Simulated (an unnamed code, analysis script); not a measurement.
## Magnetovolume effects in NiSeF: cost of one run

unnamed code; unnamed-code DFT, two collinear spin channels, from typed moments; PBE+U, PAW set soft_1; PAW set soft_1. The cell holds 6 atoms.

input.yaml reads:

```yaml
crystal:
  lattice:
    - [3.149665, 0.0, 0.0]
    - [0.0, 3.817581, 0.0]
    - [0.0, 0.0, 7.851723]
  atoms:
    - { symbol: Ni, position: [0.0, 0.0, 0.10604032], spin: 2.0 }
    - { symbol: Ni, position: [0.5, 0.5, 0.89395968], spin: 2.0 }
    - { symbol: F, position: [0.0, 0.5, 0.68142194] }
    - { symbol: F, position: [0.5, 0.0, 0.31857806] }
    - { symbol: Se, position: [0.5, 0.0, 0.9478179] }
    - { symbol: Se, position: [0.0, 0.5, 0.0521821] }
magnetization:
  spin_polarized: true
kpoints:
  mp_grid: { grid: [5, 5, 3] }
hamiltonian:
  xc: pbe
  hubbard:
    projectors: ortho-atomic
    sites: [{ species: Ni, l: d, u_eff: 6.0 }]
  pseudopotentials: { kind: paw, paw: { folder: soft_1 } }
scf:
  occupations: { method: fermi_dirac, width: 0.05 }
  max_iter: 120
  convergence: { dr2_threshold: 1.0e-08 }
```

Run with:

```
dft run input.yaml --threads 2 --pin off --max-ram 5120MiB --backend cpu --events-out ev --progress --plain --runs-dir out
```

The cutoff in use is 420 eV. For reference, a run of the same kind (6 atoms, 126 k-points, 52 bands, 1,833 plane waves and two spins; 51 SCF cycles) took 10 min and 2.2 GiB on the same hardware.

Q: Estimate wall time and peak memory on 2 threads of Arm Neoverse V1, shared host.

A cutoff of 420 eV is a sphere of radius 10.5 Å⁻¹, so a cell of 94 Å³ holds about V·G³/6π² = 1,845 plane waves. Symmetry cuts the 5×5×3 mesh from 75 to 18 points. The run has 18 k-points, 52 bands, 1,833 plane waves and two spins. Taking the work of a cycle as k-points × spins × bands × plane waves, that is 0.14 times the reference, or 87 s at the reference's 51 cycles. The run needed 55 SCF cycles, which makes it about 94 s. One copy of the wavefunctions takes 0.051 GiB at 16 bytes a coefficient, against 0.36 GiB in the reference; grids, projectors and work arrays come on top. Measured: about 91 s, with a peak of 0.56 GiB. The estimate holds within 25 %.

[Logs and program files are shortened in this print: banners, set-up blocks, solver, clock and traceback lines can be left out without a mark of their own.]

[Logs are printed without paths, hosts, clocks, repeated set-up lines and the standing remarks that a program may print on its own settings, such as how far it seeks lower states.]

[Hosts, paths, dates, database ids (printed as entryN), source tags and the programs' standing remarks are cut or masked in the printed files.]

[Where the input sets lower_state_search to off, the program did not look for lower states, so one may exist.]
